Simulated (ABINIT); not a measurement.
# Beyond one shot: KBr (Fm-3m), part 3 of 4

How far does self-consistency move the gap of KBr (Fm-3m)?

ABINIT 10.8.3; LDA and many-body steps on it, plane waves. Known limits of the many-body steps: not at the basis limit; no spin-orbit coupling.

So far. Step 11 (QSGW, cycle 3): Against the cycle before, the gap moves by +0.140 eV.

### Step 14. QSGW, cycle 4

This step: QSGW on LDA, plane waves, norm-conserving pseudopotentials.

The input, run.abi:

```
acell 3*1.0 Angstrom
rprim 
  0.000000000000 3.300000000000 3.300000000000
  3.300000000000 0.000000000000 3.300000000000
  3.300000000000 3.300000000000 0.000000000000
ntypat 2
znucl 19 35
natom 2
typat 1 2
xred 
  0.000000000000 0.000000000000 0.000000000000
  0.500000000000 0.500000000000 0.500000000000
pp_dirpath "pseudos"
pseudos "K.upf, Br.upf"
ecut 32
ngkpt 4 4 4
nshiftk 1
shiftk 0 0 0
kptopt 1
chksymbreak 0
istwfk *1
occopt 1
irdwfk 1
optdriver 4
nband 62
gwcalctyp 28
ecutsigx 32
symsigma 0
nkptgw 8
kptgw 
  0.0000000000 0.0000000000 0.0000000000
  0.2500000000 0.0000000000 0.0000000000
  0.5000000000 0.0000000000 0.0000000000
  0.2500000000 0.2500000000 0.0000000000
  0.5000000000 0.2500000000 0.0000000000
  -0.2500000000 0.2500000000 0.0000000000
  0.5000000000 0.5000000000 0.0000000000
  -0.2500000000 0.5000000000 0.2500000000
bdgw 
  1 15
  1 15
  1 15
  1 15
  1 15
  1 15
  1 15
  1 15
ecuteps 4
irdscr 1
ppmodel 1
irdqps 1
rhoqpmix 0.3
indata_prefix "in"
outdata_prefix "out"
tmpdata_prefix "tmp"
```

Run with:

```
$ OMP_NUM_THREADS=1 mpirun -n 4 abinit run.abi > log
```

Log:

```text
.Version 10.8.3 of ABINIT. v10.8.2 released Aug 2026.

 Symmetries : space group Fm -3 m (#225); Bravais cF (face-center cubic)
[... echo of the input left out ...]
== DATASET  1 ==================================================================
-   mpi_nproc: 4, omp_nthreads: 1 (-1 if OMP is not activated)

--- !DatasetInfo
iteration_state: {dtset: 1, }
dimensions: {natom: 2, nkpt: 8, mband: 62, nsppol: 1, nspinor: 1, nspden: 1, mpw: 4279, }
cutoff_energies: {ecut:  32.0, pawecutdg:  -1.0, }
[...]
.  kptgw no:  3; Maximum DeltaE = (  -1.716  -0.528) for band index:  1
[...]
.  kptgw no:  7; Maximum DeltaE = (  -1.546  -0.102) for band index:  1
.  kptgw no:  8; Maximum DeltaE = (  -1.710  -0.194) for band index:  1

== END DATASET(S) ==============================================================
================================================================================

 -outvars: echo values of variables after computation  --------
           etotal      0.0000000000E+00
            nband          62
             nkpt           8
          spgroup         225
 [... the other variables as echoed above ...]

 Calculation completed.
```

The job ended after 84 s (4 MPI ranks of Arm Neoverse V2, shared host; peak memory 1.4 GiB).

This step gave:

* quasiparticle gap on the mesh: 7.928 eV
* gap of the density functional on the mesh: 4.032 eV
* k of the valence top: 0, 0, 0
* k of the conduction bottom: 0, 0, 0
* least direct quasiparticle gap on the computed points: 7.928 eV

Against the cycle before, the gap moves by −0.007 eV.

### Step 15. Screening, 4×4×4 mesh, 62 bands, screening to 108.8 eV

This step: RPA screening on LDA, plane waves, norm-conserving pseudopotentials.

The input, run.abi:

```
acell 3*1.0 Angstrom
rprim 
  0.000000000000 3.300000000000 3.300000000000
  3.300000000000 0.000000000000 3.300000000000
  3.300000000000 3.300000000000 0.000000000000
ntypat 2
znucl 19 35
natom 2
typat 1 2
xred 
  0.000000000000 0.000000000000 0.000000000000
  0.500000000000 0.500000000000 0.500000000000
pp_dirpath "pseudos"
pseudos "K.upf, Br.upf"
ecut 32
ngkpt 4 4 4
nshiftk 1
shiftk 0 0 0
kptopt 1
chksymbreak 0
istwfk *1
occopt 1
irdwfk 1
optdriver 3
nband 62
ecuteps 4
inclvkb 2
awtr 1
symchi 1
gwcalctyp 28
mbpt_sciss 4.079 eV
nqptdm 1
qptdm 
  0 0 0
indata_prefix "in"
outdata_prefix "out"
tmpdata_prefix "tmp"
```

Log:

```text
.Version 10.8.3 of ABINIT. v10.8.2 released Aug 2026.

 Symmetries : space group Fm -3 m (#225); Bravais cF (face-center cubic)
[... echo of the input left out ...]
== DATASET  1 ==================================================================
-   mpi_nproc: 4, omp_nthreads: 1 (-1 if OMP is not activated)

--- !DatasetInfo
iteration_state: {dtset: 1, }
dimensions: {natom: 2, nkpt: 8, mband: 62, nsppol: 1, nspinor: 1, nspden: 1, mpw: 4279, }
cutoff_energies: {ecut:  32.0, pawecutdg:  -1.0, }
[...]
[... chi0 elements left out ...]
 For q-point:  0.000010 0.000020 0.000030
  dielectric constant =   2.0652
  dielectric constant without local fields =   2.3601

  Average fulfillment of the sum rule on Im[epsilon] for q-point    1 :     74.74  [%]
[... wings left out ...]
== END DATASET(S) ==============================================================
================================================================================

 -outvars: echo values of variables after computation  --------
           etotal      0.0000000000E+00
            nband          62
             nkpt           8
          spgroup         225
 [... the other variables as echoed above ...]

 Calculation completed.
```

Run time: 3.5 s. Hardware: 4 MPI ranks; peak memory 0.63 GiB.

This step gave:

| Property | Result |
| --- | --- |
| ε∞ with local fields, on this mesh, along the program's q direction | 2.065 |
| the same without local fields | 2.360 |
| plasma frequency | 17.52 eV |
| plane waves in the screening matrix | 169 |

This screening uses the functional's bands under a rigid shift, the mean opening of the cycle before.

### Step 16. Screening, 4×4×4 mesh, 62 bands, screening to 108.8 eV

This step: RPA screening on LDA from quasiparticle energies and orbitals, plane waves, norm-conserving pseudopotentials.

Edit run.abi of step 15 so:

```diff
@@ -29,7 +29,13 @@
 symchi 1
+irdqps 1
 gwcalctyp 28
-mbpt_sciss 4.079 eV
-nqptdm 1
+nqptdm 7
 qptdm 
-  0 0 0
+  0.2500000000 0.0000000000 0.0000000000
+  0.5000000000 0.0000000000 0.0000000000
+  0.2500000000 0.2500000000 0.0000000000
+  0.5000000000 0.2500000000 0.0000000000
+  -0.2500000000 0.2500000000 0.0000000000
+  0.5000000000 0.5000000000 0.0000000000
+  -0.2500000000 0.5000000000 0.2500000000
 indata_prefix "in"
```

The input, mrgscr.stdin:

```
2
merged
q0_SCR
out_SCR
1
```

Run with:

```
$ OMP_NUM_THREADS=1 mpirun -n 4 abinit run.abi > log; mrgscr < mrgscr.stdin
```

Log:

```text
.Version 10.8.3 of ABINIT. v10.8.2 released Aug 2026.

 Symmetries : space group Fm -3 m (#225); Bravais cF (face-center cubic)
[... echo of the input left out ...]
== DATASET  1 ==================================================================
-   mpi_nproc: 4, omp_nthreads: 1 (-1 if OMP is not activated)

--- !DatasetInfo
iteration_state: {dtset: 1, }
dimensions: {natom: 2, nkpt: 8, mband: 62, nsppol: 1, nspinor: 1, nspden: 1, mpw: 4279, }
cutoff_energies: {ecut:  32.0, pawecutdg:  -1.0, }
[...]
q-point number  1        q = ( 0.250000, 0.000000, 0.000000) [r.l.u.]
--------------------------------------------------------------------------------
[... chi0 elements left out ...]
  Average fulfillment of the sum rule on Im[epsilon] for q-point    2 :     97.15  [%]

--------------------------------------------------------------------------------
  q-point number  2        q = ( 0.500000, 0.000000, 0.000000) [r.l.u.]
--------------------------------------------------------------------------------
[... chi0 elements left out ...]
  Average fulfillment of the sum rule on Im[epsilon] for q-point    3 :     86.95  [%]

 [... 5 further q-points ...]
```

It took 8.6 s on 4 MPI ranks; peak memory 0.65 GiB.

Numbers from this step:

| Quantity | Value |
| --- | --- |
| plasma frequency | 17.52 eV |
| plane waves in the screening matrix | 169 |

This screening reads the quasiparticle levels of the cycle before.

### Step 17. QSGW, cycle 5

This step: QSGW on LDA, plane waves, norm-conserving pseudopotentials.

Edit run.abi of step 16 so:

```diff
@@ -23,12 +23,10 @@
 irdwfk 1
-optdriver 3
+optdriver 4
 nband 62
-ecuteps 4
-inclvkb 2
-awtr 1
-symchi 1
-irdqps 1
 gwcalctyp 28
-nqptdm 7
-qptdm 
+ecutsigx 32
+symsigma 0
+nkptgw 8
+kptgw 
+  0.0000000000 0.0000000000 0.0000000000
   0.2500000000 0.0000000000 0.0000000000
@@ -40,2 +38,16 @@
   -0.2500000000 0.5000000000 0.2500000000
+bdgw 
+  1 15
+  1 15
+  1 15
+  1 15
+  1 15
+  1 15
+  1 15
+  1 15
+ecuteps 4
+irdscr 1
+ppmodel 1
+irdqps 1
+rhoqpmix 0.3
 indata_prefix "in"
```

Run with:

```
$ OMP_NUM_THREADS=1 mpirun -n 4 abinit run.abi > log
```

Log:

```text
.Version 10.8.3 of ABINIT. v10.8.2 released Aug 2026.

 Symmetries : space group Fm -3 m (#225); Bravais cF (face-center cubic)
[... echo of the input left out ...]
== DATASET  1 ==================================================================
-   mpi_nproc: 4, omp_nthreads: 1 (-1 if OMP is not activated)

--- !DatasetInfo
iteration_state: {dtset: 1, }
dimensions: {natom: 2, nkpt: 8, mband: 62, nsppol: 1, nspinor: 1, nspden: 1, mpw: 4279, }
cutoff_energies: {ecut:  32.0, pawecutdg:  -1.0, }
[...]
.  kptgw no:  3; Maximum DeltaE = (   1.947  -1.331) for band index:  1
[...]
.  kptgw no:  7; Maximum DeltaE = (   0.598  -0.628) for band index:  1
.  kptgw no:  8; Maximum DeltaE = (   1.103  -1.131) for band index:  1

== END DATASET(S) ==============================================================
================================================================================

 -outvars: echo values of variables after computation  --------
           etotal      0.0000000000E+00
            nband          62
             nkpt           8
          spgroup         225
 [... the other variables as echoed above ...]

 Calculation completed.
```

Elapsed: 85 s, on 4 MPI ranks; peak memory 1.4 GiB; 5.7 min of CPU time.

This step gave:

- quasiparticle gap on the mesh: 7.889 eV
- gap of the density functional on the mesh: 4.032 eV
- k of the valence top: 0, 0, 0
- k of the conduction bottom: 0, 0, 0
- least direct quasiparticle gap on the computed points: 7.889 eV

Against the cycle before, the gap moves by −0.039 eV.

### Step 18. Screening, 4×4×4 mesh, 62 bands, screening to 108.8 eV

This step: RPA screening on LDA, plane waves, norm-conserving pseudopotentials.

The input, run.abi:

```
acell 3*1.0 Angstrom
rprim 
  0.000000000000 3.300000000000 3.300000000000
  3.300000000000 0.000000000000 3.300000000000
  3.300000000000 3.300000000000 0.000000000000
ntypat 2
znucl 19 35
natom 2
typat 1 2
xred 
  0.000000000000 0.000000000000 0.000000000000
  0.500000000000 0.500000000000 0.500000000000
pp_dirpath "pseudos"
pseudos "K.upf, Br.upf"
ecut 32
ngkpt 4 4 4
nshiftk 1
shiftk 0 0 0
kptopt 1
chksymbreak 0
istwfk *1
occopt 1
irdwfk 1
optdriver 3
nband 62
ecuteps 4
inclvkb 2
awtr 1
symchi 1
gwcalctyp 28
mbpt_sciss 4.044 eV
nqptdm 1
qptdm 
  0 0 0
indata_prefix "in"
outdata_prefix "out"
tmpdata_prefix "tmp"
```

Log:

```text
.Version 10.8.3 of ABINIT. v10.8.2 released Aug 2026.

 Symmetries : space group Fm -3 m (#225); Bravais cF (face-center cubic)
[... echo of the input left out ...]
== DATASET  1 ==================================================================
-   mpi_nproc: 4, omp_nthreads: 1 (-1 if OMP is not activated)

--- !DatasetInfo
iteration_state: {dtset: 1, }
dimensions: {natom: 2, nkpt: 8, mband: 62, nsppol: 1, nspinor: 1, nspden: 1, mpw: 4279, }
cutoff_energies: {ecut:  32.0, pawecutdg:  -1.0, }
[...]
[... chi0 elements left out ...]
 For q-point:  0.000010 0.000020 0.000030
  dielectric constant =   2.0677
  dielectric constant without local fields =   2.3636

  Average fulfillment of the sum rule on Im[epsilon] for q-point    1 :     74.65  [%]
[... wings left out ...]
== END DATASET(S) ==============================================================
================================================================================

 -outvars: echo values of variables after computation  --------
           etotal      0.0000000000E+00
            nband          62
             nkpt           8
          spgroup         225
 [... the other variables as echoed above ...]

 Calculation completed.
```

Wall time 3.6 s (4 MPI ranks); peak memory 0.63 GiB.

This step gave:

| Item | Value |
| --- | --- |
| ε∞ with local fields, on this mesh, along the program's q direction | 2.068 |
| the same without local fields | 2.364 |
| plasma frequency | 17.52 eV |
| plane waves in the screening matrix | 169 |

This screening uses the functional's bands under a rigid shift, the mean opening of the cycle before.

### Step 19. Screening, 4×4×4 mesh, 62 bands, screening to 108.8 eV

This step: RPA screening on LDA from quasiparticle energies and orbitals, plane waves, norm-conserving pseudopotentials.

Edit run.abi of step 18 so:

```diff
@@ -29,7 +29,13 @@
 symchi 1
+irdqps 1
 gwcalctyp 28
-mbpt_sciss 4.044 eV
-nqptdm 1
+nqptdm 7
 qptdm 
-  0 0 0
+  0.2500000000 0.0000000000 0.0000000000
+  0.5000000000 0.0000000000 0.0000000000
+  0.2500000000 0.2500000000 0.0000000000
+  0.5000000000 0.2500000000 0.0000000000
+  -0.2500000000 0.2500000000 0.0000000000
+  0.5000000000 0.5000000000 0.0000000000
+  -0.2500000000 0.5000000000 0.2500000000
 indata_prefix "in"
```

mrgscr.stdin is that of step 16.

Run with:

```
$ OMP_NUM_THREADS=1 mpirun -n 4 abinit run.abi > log; mrgscr < mrgscr.stdin
```

Log:

```text
.Version 10.8.3 of ABINIT. v10.8.2 released Aug 2026.

 Symmetries : space group Fm -3 m (#225); Bravais cF (face-center cubic)
[... echo of the input left out ...]
== DATASET  1 ==================================================================
-   mpi_nproc: 4, omp_nthreads: 1 (-1 if OMP is not activated)

--- !DatasetInfo
iteration_state: {dtset: 1, }
dimensions: {natom: 2, nkpt: 8, mband: 62, nsppol: 1, nspinor: 1, nspden: 1, mpw: 4279, }
cutoff_energies: {ecut:  32.0, pawecutdg:  -1.0, }
[...]
q-point number  1        q = ( 0.250000, 0.000000, 0.000000) [r.l.u.]
--------------------------------------------------------------------------------
[... chi0 elements left out ...]
  Average fulfillment of the sum rule on Im[epsilon] for q-point    2 :     97.08  [%]

--------------------------------------------------------------------------------
  q-point number  2        q = ( 0.500000, 0.000000, 0.000000) [r.l.u.]
--------------------------------------------------------------------------------
[... chi0 elements left out ...]
  Average fulfillment of the sum rule on Im[epsilon] for q-point    3 :     86.84  [%]

 [... 5 further q-points ...]
```

Run time: 8.8 s. Hardware: 4 MPI ranks; peak memory 0.65 GiB; 35 s of CPU time.

Numbers from this step:

| Quantity | Value |
| --- | --- |
| plasma frequency | 17.52 eV |
| plane waves in the screening matrix | 169 |

This screening reads the quasiparticle levels of the cycle before.

### Step 20. QSGW, cycle 6

This step: QSGW on LDA, plane waves, norm-conserving pseudopotentials.

Edit run.abi of step 19 so:

```diff
@@ -23,12 +23,10 @@
 irdwfk 1
-optdriver 3
+optdriver 4
 nband 62
-ecuteps 4
-inclvkb 2
-awtr 1
-symchi 1
-irdqps 1
 gwcalctyp 28
-nqptdm 7
-qptdm 
+ecutsigx 32
+symsigma 0
+nkptgw 8
+kptgw 
+  0.0000000000 0.0000000000 0.0000000000
   0.2500000000 0.0000000000 0.0000000000
@@ -40,2 +38,16 @@
   -0.2500000000 0.5000000000 0.2500000000
+bdgw 
+  1 15
+  1 15
+  1 15
+  1 15
+  1 15
+  1 15
+  1 15
+  1 15
+ecuteps 4
+irdscr 1
+ppmodel 1
+irdqps 1
+rhoqpmix 0.3
 indata_prefix "in"
```

Run with:

```
$ OMP_NUM_THREADS=1 mpirun -n 4 abinit run.abi > log
```

Log:

```text
.Version 10.8.3 of ABINIT. v10.8.2 released Aug 2026.

 Symmetries : space group Fm -3 m (#225); Bravais cF (face-center cubic)
[... echo of the input left out ...]
== DATASET  1 ==================================================================
-   mpi_nproc: 4, omp_nthreads: 1 (-1 if OMP is not activated)

--- !DatasetInfo
iteration_state: {dtset: 1, }
dimensions: {natom: 2, nkpt: 8, mband: 62, nsppol: 1, nspinor: 1, nspden: 1, mpw: 4279, }
cutoff_energies: {ecut:  32.0, pawecutdg:  -1.0, }
[...]
.  kptgw no:  3; Maximum DeltaE = (  -1.802  -0.236) for band index:  1
[...]
.  kptgw no:  7; Maximum DeltaE = (   1.271  -0.680) for band index:  1
.  kptgw no:  8; Maximum DeltaE = (  -1.103  -1.159) for band index:  1

== END DATASET(S) ==============================================================
================================================================================

 -outvars: echo values of variables after computation  --------
           etotal      0.0000000000E+00
            nband          62
             nkpt           8
          spgroup         225
 [... the other variables as echoed above ...]

 Calculation completed.
```

Wall time 85 s (4 MPI ranks); peak memory 1.4 GiB.

Numbers from this step:

```
quasiparticle gap on the mesh                         : 7.857 eV
gap of the density functional on the mesh             : 4.032 eV
k of the valence top                                  : 0, 0, 0
k of the conduction bottom                            : 0, 0, 0
least direct quasiparticle gap on the computed points : 7.857 eV
```

Against the cycle before, the gap moves by −0.032 eV.

### Step 21. Screening, 4×4×4 mesh, 62 bands, screening to 108.8 eV

This step: RPA screening on LDA, plane waves, norm-conserving pseudopotentials.

The input, run.abi:

```
acell 3*1.0 Angstrom
rprim 
  0.000000000000 3.300000000000 3.300000000000
  3.300000000000 0.000000000000 3.300000000000
  3.300000000000 3.300000000000 0.000000000000
ntypat 2
znucl 19 35
natom 2
typat 1 2
xred 
  0.000000000000 0.000000000000 0.000000000000
  0.500000000000 0.500000000000 0.500000000000
pp_dirpath "pseudos"
pseudos "K.upf, Br.upf"
ecut 32
ngkpt 4 4 4
nshiftk 1
shiftk 0 0 0
kptopt 1
chksymbreak 0
istwfk *1
occopt 1
irdwfk 1
optdriver 3
nband 62
ecuteps 4
inclvkb 2
awtr 1
symchi 1
gwcalctyp 28
mbpt_sciss 4.014 eV
nqptdm 1
qptdm 
  0 0 0
indata_prefix "in"
outdata_prefix "out"
tmpdata_prefix "tmp"
```

Log:

```text
.Version 10.8.3 of ABINIT. v10.8.2 released Aug 2026.

 Symmetries : space group Fm -3 m (#225); Bravais cF (face-center cubic)
[... echo of the input left out ...]
== DATASET  1 ==================================================================
-   mpi_nproc: 4, omp_nthreads: 1 (-1 if OMP is not activated)

--- !DatasetInfo
iteration_state: {dtset: 1, }
dimensions: {natom: 2, nkpt: 8, mband: 62, nsppol: 1, nspinor: 1, nspden: 1, mpw: 4279, }
cutoff_energies: {ecut:  32.0, pawecutdg:  -1.0, }
[...]
[... chi0 elements left out ...]
 For q-point:  0.000010 0.000020 0.000030
  dielectric constant =   2.0699
  dielectric constant without local fields =   2.3667

  Average fulfillment of the sum rule on Im[epsilon] for q-point    1 :     74.57  [%]
[... wings left out ...]
== END DATASET(S) ==============================================================
================================================================================

 -outvars: echo values of variables after computation  --------
           etotal      0.0000000000E+00
            nband          62
             nkpt           8
          spgroup         225
 [... the other variables as echoed above ...]

 Calculation completed.
```

Wall time 3.5 s (4 MPI ranks); peak memory 0.63 GiB; 14 s of CPU time.

Numbers from this step:

```
ε∞ with local fields, on this mesh, along the program's q direction : 2.070
the same without local fields                                       : 2.367
plasma frequency                                                    : 17.52 eV
plane waves in the screening matrix                                 : 169
```

This screening uses the functional's bands under a rigid shift, the mean opening of the cycle before.

### Step 22. Screening, 4×4×4 mesh, 62 bands, screening to 108.8 eV

This step: RPA screening on LDA from quasiparticle energies and orbitals, plane waves, norm-conserving pseudopotentials.

Edit run.abi of step 21 so:

```diff
@@ -29,7 +29,13 @@
 symchi 1
+irdqps 1
 gwcalctyp 28
-mbpt_sciss 4.014 eV
-nqptdm 1
+nqptdm 7
 qptdm 
-  0 0 0
+  0.2500000000 0.0000000000 0.0000000000
+  0.5000000000 0.0000000000 0.0000000000
+  0.2500000000 0.2500000000 0.0000000000
+  0.5000000000 0.2500000000 0.0000000000
+  -0.2500000000 0.2500000000 0.0000000000
+  0.5000000000 0.5000000000 0.0000000000
+  -0.2500000000 0.5000000000 0.2500000000
 indata_prefix "in"
```

mrgscr.stdin is that of step 19.

Run with:

```
$ OMP_NUM_THREADS=1 mpirun -n 4 abinit run.abi > log; mrgscr < mrgscr.stdin
```

Log:

```text
.Version 10.8.3 of ABINIT. v10.8.2 released Aug 2026.

 Symmetries : space group Fm -3 m (#225); Bravais cF (face-center cubic)
[... echo of the input left out ...]
== DATASET  1 ==================================================================
-   mpi_nproc: 4, omp_nthreads: 1 (-1 if OMP is not activated)

--- !DatasetInfo
iteration_state: {dtset: 1, }
dimensions: {natom: 2, nkpt: 8, mband: 62, nsppol: 1, nspinor: 1, nspden: 1, mpw: 4279, }
cutoff_energies: {ecut:  32.0, pawecutdg:  -1.0, }
[...]
q-point number  1        q = ( 0.250000, 0.000000, 0.000000) [r.l.u.]
--------------------------------------------------------------------------------
[... chi0 elements left out ...]
  Average fulfillment of the sum rule on Im[epsilon] for q-point    2 :     97.06  [%]

--------------------------------------------------------------------------------
  q-point number  2        q = ( 0.500000, 0.000000, 0.000000) [r.l.u.]
--------------------------------------------------------------------------------
[... chi0 elements left out ...]
  Average fulfillment of the sum rule on Im[epsilon] for q-point    3 :     86.84  [%]

 [... 5 further q-points ...]
```

The job ended after 8.8 s (4 MPI ranks; peak memory 0.65 GiB).

This step gave:

```yaml
plasma_frequency: 17.52 eV
plane_waves_in_the_screening_matrix: 169
```

This screening reads the quasiparticle levels of the cycle before.

[end of part 3 of 4]

[Paths, hosts, dates, memory and timing lines, banners, echoed tables and standing remarks are left out of the program output.]

[Logs are printed without paths, hosts, clocks, repeated set-up lines and the standing remarks that a program may print on its own settings, such as how far it seeks lower states.]

[Runs of the session that timed out or met a known fault of the program may be left out.]

[Hosts, paths, dates, database ids (printed as entryN), source tags and the programs' standing remarks are cut or masked in the printed files.]

[G0W0 gaps are taken among the corrected bands and points alone; a level outside them can change the order at an edge.]

[Where the unnamed code stands beside ABINIT at settings called matched, ABINIT's density can come from a denser mesh and the files from another edition; pairs whose starting gaps differed by over 0.03 eV were left out, so agreement reads better than it is.]
